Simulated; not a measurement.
Records of electronic-structure calculations.

```xyz
5
Lattice="4.133 0.000 0.000 0.000 4.133 0.000 0.000 0.000 4.133" Properties=species:S:1:pos:R:3 pbc="T T T" subject="AlPt3C (Pm-3m): from the cell to its phonons" method="DFT PBEsol, scalar-relativistic, plane waves, PAW; PAW set soft_1" program="unnamed code" settings_of_one_run="cutoff 420 eV, 8×8×8 k-mesh, 4×4×4 q-mesh, Methfessel-Paxton occupations, smearing width 0.2 eV, PAW set soft 1" cost="2 runs, 11 min in all on 4 threads of Intel Xeon Platinum 8488C (Sapphire Rapids), shared host (the runs of this entry)" notes="The program’s warnings: vibrations at or below zero. With no gap, or one that is small against the smearing, the frequencies hang on the k mesh and the smearing, most of all near Kohn anomalies. The phonon runs are without spin polarisation, although the cell has an odd electron count. Spin-orbit coupling is left out, which can matter for the heavy elements here. The PAW files were made for PBE and serve the other functionals too. These are harmonic frequencies at zero temperature: anharmonic shifts, linewidths and thermal expansion are left out." space_group_within_0p01_a="Pm-3m" volume_per_atom="14.1 Å³" electronic_character="no gap on this mesh" highest_optical_mode_at_the_zone_centre_no_lo_to_term="437 cm⁻¹" lowest_optical_zone_centre_mode="-94.1 cm⁻¹" lowest_mode_on_the_q_mesh_acoustic_modes_at_gamma_apart="-122 cm⁻¹" highest_frequency_on_the_path_or_at_a_solved_wavevector="684 cm⁻¹" imaginary_modes_on_the_4x4x4_q_mesh="yes"
Al    0.000    0.000    0.000
Pt    0.000    2.066    2.066
Pt    2.066    0.000    2.066
Pt    2.066    2.066    0.000
C     2.066    2.066    2.066
```

[Logs are printed without paths, hosts, clocks, repeated set-up lines and the standing remarks that a program may print on its own settings, such as how far it seeks lower states.]

[Hosts, paths, dates, database ids (printed as entryN), source tags and the programs' standing remarks are cut or masked in the printed files.]
